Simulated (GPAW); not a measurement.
# Energy-loss spectra of Tl2S (Carlinite) at finite momentum

What would EELS show for Tl2S (Carlinite) at finite q? The cell comes from an older database entry, whose edges can differ from later determinations, mostly by under a per cent.

Calculated with GPAW 26.7.0; DFT, PBE, plane-wave PAW (GPAW data sets), scalar-relativistic, linear-response TDDFT with the ALDA kernel, finite momentum transfer.

## (1) Set-up

The structure is trigonal, space group P-3m1 (No. 164). The conventional cell has a = 4.050 Å, b = 4.050 Å, c = 6.063 Å, α = 90.00°, β = 90.00°, γ = 120.00°. Tl has 3 S at 2.87 Å nearest. S has 6 Tl at 2.87 Å nearest. Farther neighbours and most contacts between anions are not listed.

## (2) Ground state

The self-consistent density comes first; it also tells whether there is a gap, which decides the occupations and the need for a Drude term.

This step: DFT, PBE, plane-wave PAW (GPAW data sets), scalar-relativistic, ground state (GPAW 26.7.0).

gs.py

```python
from ase import Atoms
from ase.dft.bandgap import bandgap
from gpaw import GPAW, PW, FermiDirac

atoms = Atoms(['Tl', 'Tl', 'S'],
              cell=[[4.049999999984, 0.000000000000, 0.000000000000],
                    [-2.024999999992, 3.507402885314, 0.000000000000],
                    [0.000000000000, 0.000000000000, 6.063333333300]],
              scaled_positions=[[0.666666666667, 0.333333333333, 0.274200000000],
                                [0.333333333333, 0.666666666667, 0.725800000000],
                                [0.000000000000, 0.000000000000, 0.000000000000]],
              pbc=[True, True, True])
atoms.calc = GPAW(mode=PW(400), xc='PBE', kpts={'size': (6, 6, 4), 'gamma': True},
                  occupations=FermiDirac(0.05), maxiter=150, txt='gs.txt')
print('energy (eV)', atoms.get_potential_energy())
print('Fermi level (eV)', atoms.calc.get_fermi_level())
print('valence electrons', atoms.calc.get_number_of_electrons())
print('gap (eV)', bandgap(atoms.calc, output=None)[0])
print('direct gap (eV)', bandgap(atoms.calc, direct=True, output=None)[0])
atoms.calc.write('gs.gpw')
```

Started as:

```sh
> OMP_NUM_THREADS=1 python gs.py
```

Numbers of over 12 decimals in the logs are rounded to 6 here.

Output:

```text
__  _  _
 | _ |_)|_||  |
 |__||  | ||/\| - 26.7.0

Versions:
  Python: 3.12.14
  ASE:    3.29.0
  Numpy:  2.5.5
  Scipy:  1.18.1
  Libxc:  7.0.0

Input parameters:
  mode=PW(ecut=400.0),
  kpts=MonkhorstPack(size=(6, 6, 4), gamma=True),
  maxiter=150,
  occupations=Occupations(name='fermi-dirac', width=0.05, fixmagmom=False),
  xc=XC(name='PBE')

Diagonalizing LCAO Hamiltonian
Converting LCAO to pw mode

         Tl

[...]
| band index |      eig [eV] | occ [0-2] |
|          0 |        -7.506 |     2.000 |
|        ... |               |           |
|          7 |        -5.473 |     2.000 |
|          8 |        -5.473 |     2.000 |
[...]
|         20 |        12.899 |     0.000 |
|         21 |        13.485 |     0.000 |

No gap
No difference between direct/indirect transitions

--- standard output ---
energy (eV) -9.776992
Fermi level (eV) 5.645864
valence electrons 32.0
gap (eV) 0.0
direct gap (eV) 0.0
[key lines of the parts left out:]
Converged in 9 steps
Free energy:      -9.778826
dipole moment: (-6.503963, -11.265195, -19.474418)  # |e|*Ang
```

Run time: 7.5 s. Hardware: 1 thread of Intel Xeon 6975P-C (Granite Rapids), shared host; peak memory 0.15 GiB.

This step gave:

| Item | Value |
| --- | --- |
| energy | -9.777 eV |
| Fermi energy | 5.646 eV |
| electrons | 32 |

There are states at the Fermi level within the smearing, so the occupations stay smeared.

## (3) Bands for the response

The response needs many more empty bands than the density does.

This step: DFT, PBE, plane-wave PAW (GPAW data sets), scalar-relativistic, bands at fixed density (GPAW 26.7.0).

nscf.py

```python
from ase.dft.bandgap import bandgap
from gpaw import GPAW, FermiDirac

calc = GPAW('gs.gpw').fixed_density(kpts={'size': (12, 12, 7), 'gamma': True}, nbands=63, convergence={'bands': 57},
                                    occupations=FermiDirac(0.05), txt='nscf.txt')
print('gap (eV)', bandgap(calc, output=None)[0])
print('direct gap (eV)', bandgap(calc, direct=True, output=None)[0])
print('top band over the Fermi level (eV)', min(calc.get_eigenvalues(kpt=k)[56] for k in range(len(calc.get_ibz_k_points()))) - calc.get_fermi_level())
calc.write('full.gpw', mode='all')
```

Started as:

```sh
> OMP_NUM_THREADS=1 python nscf.py
```

Output:

```text
Diagonalizing LCAO Hamiltonian
Converting LCAO to pw mode
convergence criteria:
- Maximum integral of absolute [eigenst]ate change: 4e-08 eV^2 / valence electron
maximum number of iterations: 150

SCF iterations
|iter     |      energy | eigst |  dens |
|iter:   1||             | +3.48 |       |
|iter:   2||             | +2.26 |       |
|iter:   3||             | +1.20 |       |
[...]
|iter:  13||             | -6.72 |       |
|iter:  14||             | -7.27 |       |
|iter:  15||             | -7.67c|       |
SCF steps: 15
  __  _  _
 | _ |_)|_||  |
 |__||  | ||/\| - 26.7.0

Versions:
  Python: 3.12.14
  ASE:    3.29.0
  Numpy:  2.5.5
  Scipy:  1.18.1
  Libxc:  7.0.0

Input parameters:
  mode=PW(ecut=400.0),
  convergence={'bands': 57},
  gpts=array([20, 20, 28]),
  kpts=MonkhorstPack(size=(12, 12, 7), gamma=True),
  maxiter=150,
  nbands=63,
  occupations=Occupations(name='fermi-dirac', width=0.05, fixmagmom=False),
  parallel={},
  xc=XC(name='PBE')

--- standard output ---
gap (eV) 0.0
direct gap (eV) 0.0
top band over the Fermi level (eV) 28.653670
```

It took 2 min on 1 thread; peak memory 0.36 GiB.

## (4) Loss with ALDA

The adiabatic LDA kernel adds short-range exchange and correlation to the response; in crystals it binds no excitons.

This step: DFT, PBE, plane-wave PAW (GPAW data sets), scalar-relativistic, linear-response TDDFT with the ALDA kernel, finite momentum transfer (GPAW 26.7.0).

eels.py

```python
import numpy as np
from gpaw.response.df import DielectricFunction

df = DielectricFunction('full.gpw', frequencies={'type': 'nonlinear', 'domega0': 0.03, 'omega2': 8},
                        ecut=80,
                        eta=0.1,
                        nbands=57,
                        txt='df.txt')
for i, q_c in enumerate([[0.0000000000, 0.2500000000, 0.0000000000], [0.0000000000, 0.5000000000, 0.0000000000]]):
    df.get_eels_spectrum(xc='ALDA', q_c=np.array(q_c), filename=f'eels_{i}.csv')
```

Started as:

```sh
> OMP_NUM_THREADS=1 python eels.py
```

Output:

```text
Using integrator: PointIntegrator
NonLinearFrequencyDescriptor(from 0.000 to 45.517 eV, 453 points)
Nonperiodic BCs:  [False False False]
Using integrator: PointIntegrator
NonLinearFrequencyDescriptor(from 0.000 to 45.517 eV, 453 points)
Nonperiodic BCs:  [False False False]
Using integrator: PointIntegrator

Calculating chi0 body with:
    Ground state adapter containing:
    Number of spins: 1
    Number of kpoints: 1008
    Number of irreducible kpoints: 112
    Number of completely occupied states: 15
    Number of partially occupied states: 17

    Linear response parametrization:
    q_c: [0.0, 0.25, 0.0]
    Number of frequency points: 453
    Planewave cutoff: 80.0
    Number of bands: 57
    Number of planewaves: 139
    Broadening (eta): 0.1

Integrating chi0 body.

Symmetries of q_c:
    Direct symmetries (Uq -> q): 2
    Indirect symmetries (TUq -> q): 0
In total 2 allowed symmetries.

546 groups of equivalent kpoints. 45.833333% reduction.

Integral kind: spectral function
```

Run time: 1.8 min. Hardware: 1 thread; peak memory 1.7 GiB.

This step gave:

- centre of weight of the strongest loss peak in the window: 17.45 eV

The loss function −Im 1/ε(q,E) has structure finer than the step of the table below, so its rows give means over 1 eV, whole bins alone (the curve runs from 0 to 28.5 eV). Peaks (eV: height): q = 0.45 Å⁻¹ 10.7: 0.913, 17.9: 1.68; q = 0.90 Å⁻¹ 18.0: 1.28.

The momentum lies along (0.00, 1.00, 0.00); shown as far as the bands summed reach, 29 eV; sum at mesh points, not converged in k. Table of loss function −Im 1/ε(q,E) by energy loss; means over each step:

```tsv
energy loss (eV)	q = 0.45 Å⁻¹	q = 0.90 Å⁻¹
1	0.0124	0.00328
2	0.0315	0.0237
3	0.0619	0.0670
4	0.0797	0.106
5	0.141	0.147
6	0.223	0.170
7	0.240	0.227
8	0.341	0.279
9	0.536	0.420
10	0.768	0.528
11	0.868	0.529
12	0.730	0.481
13	0.734	0.497
14	0.900	0.539
15	0.963	0.654
16	0.940	0.780
17	0.963	0.911
18	1.49	1.20
19	1.07	1.11
20	0.760	0.909
21	0.623	0.795
22	0.578	0.728
23	0.584	0.692
24	0.581	0.687
25	0.542	0.638
26	0.485	0.553
27	0.459	0.498
28	0.467	0.488
```

## (5) Loss at finite momentum

The inverse dielectric function at finite momentum is what electrons and inelastic X-rays measure.

This step: DFT, PBE, plane-wave PAW (GPAW data sets), scalar-relativistic, RPA, finite momentum transfer (GPAW 26.7.0).

eels.py

```python
import numpy as np
from gpaw.response.df import DielectricFunction

df = DielectricFunction('full.gpw', frequencies={'type': 'nonlinear', 'domega0': 0.03, 'omega2': 8},
                        ecut=80,
                        eta=0.1,
                        nbands=57,
                        txt='df.txt')
for i, q_c in enumerate([[0.0000000000, 0.0833333333, 0.0000000000], [0.0000000000, 0.1666666667, 0.0000000000], [0.0000000000, 0.3333333333, 0.0000000000], [0.0000000000, 0.5000000000, 0.0000000000]]):
    df.get_eels_spectrum(xc='RPA', q_c=np.array(q_c), filename=f'eels_{i}.csv')
```

Started as:

```sh
> OMP_NUM_THREADS=1 python eels.py
```

Output:

```text
Using integrator: PointIntegrator
NonLinearFrequencyDescriptor(from 0.000 to 45.517 eV, 453 points)
Nonperiodic BCs:  [False False False]
Using integrator: PointIntegrator
NonLinearFrequencyDescriptor(from 0.000 to 45.517 eV, 453 points)
Nonperiodic BCs:  [False False False]
Using integrator: PointIntegrator

Calculating chi0 body with:
    Ground state adapter containing:
    Number of spins: 1
    Number of kpoints: 1008
    Number of irreducible kpoints: 112
    Number of completely occupied states: 15
    Number of partially occupied states: 17

    Linear response parametrization:
    q_c: [0.0, 0.0833333333, 0.0]
    Number of frequency points: 453
    Planewave cutoff: 80.0
    Number of bands: 57
    Number of planewaves: 135
    Broadening (eta): 0.1

Integrating chi0 body.

Symmetries of q_c:
    Direct symmetries (Uq -> q): 2
    Indirect symmetries (TUq -> q): 0
In total 2 allowed symmetries.

546 groups of equivalent kpoints. 45.833333% reduction.

Integral kind: spectral function
```

Elapsed: 3.2 min, on 1 thread; peak memory 0.62 GiB.

The loss function −Im 1/ε(q,E) has structure finer than the step of the table below, so its rows give means over 1 eV, whole bins alone (the curve runs from 0 to 28.5 eV). Peaks (eV: height): q = 0.15 Å⁻¹ 10.8: 1.36, 14.7: 1.09, 18.0: 1.50; q = 0.30 Å⁻¹ 10.5: 1.13, 14.7: 1.04, 18.0: 1.51; q = 0.60 Å⁻¹ 11.1: 0.782, 18.0: 1.45; q = 0.90 Å⁻¹ 18.6: 1.18.

The momentum lies along (0.00, 1.00, 0.00); shown as far as the bands summed reach, 29 eV; sum at mesh points, not converged in k. The loss function −Im 1/ε(q,E) by energy loss; means over each step:

```tsv
energy loss (eV)	q = 0.15 Å⁻¹	q = 0.30 Å⁻¹	q = 0.60 Å⁻¹	q = 0.90 Å⁻¹
1	0.0404	0.0260	0.00696	0.00291
2	0.0342	0.0314	0.0291	0.0210
3	0.0517	0.0546	0.0680	0.0579
4	0.0795	0.0762	0.0841	0.0915
5	0.148	0.137	0.126	0.127
6	0.261	0.252	0.186	0.150
7	0.293	0.262	0.210	0.196
8	0.341	0.343	0.297	0.241
9	0.532	0.533	0.498	0.371
10	0.981	0.910	0.679	0.493
11	1.20	1.06	0.742	0.507
12	0.942	0.862	0.686	0.460
13	0.815	0.807	0.618	0.462
14	0.930	0.909	0.749	0.491
15	0.980	0.957	0.836	0.590
16	0.850	0.870	0.876	0.702
17	0.851	0.859	0.892	0.816
18	1.35	1.35	1.29	1.08
19	1.01	1.02	1.08	1.08
20	0.649	0.678	0.768	0.867
21	0.543	0.560	0.639	0.740
22	0.504	0.521	0.582	0.681
23	0.525	0.534	0.583	0.658
24	0.505	0.527	0.589	0.664
25	0.476	0.497	0.557	0.623
26	0.452	0.462	0.501	0.568
27	0.438	0.445	0.458	0.505
28	0.461	0.455	0.458	0.494
```

## (6) Results

| Quantity | Value |
| --- | --- |
| centre of weight of the strongest loss peak in the window (loss with ALDA, q = 0.45 per Å) | 17.4 eV |

At q = 0.45 Å⁻¹ the loss function has distinct maxima near 10.8 eV, 14.6 eV, 18.0 eV and 23.8 eV. Heights and fine structure depend on the k-mesh and the broadening typed. Spin-orbit coupling is left out although heavy atoms are present. The window ends at 29 eV, and stronger loss can lie above it. 

[Machine, clock and banner lines and Python warnings are left out of the logs.]

[Logs are printed without paths, hosts, clocks, repeated set-up lines and the standing remarks that a program may print on its own settings, such as how far it seeks lower states.]

[Hosts, paths, dates, database ids (printed as entryN), source tags and the programs' standing remarks are cut or masked in the printed files.]
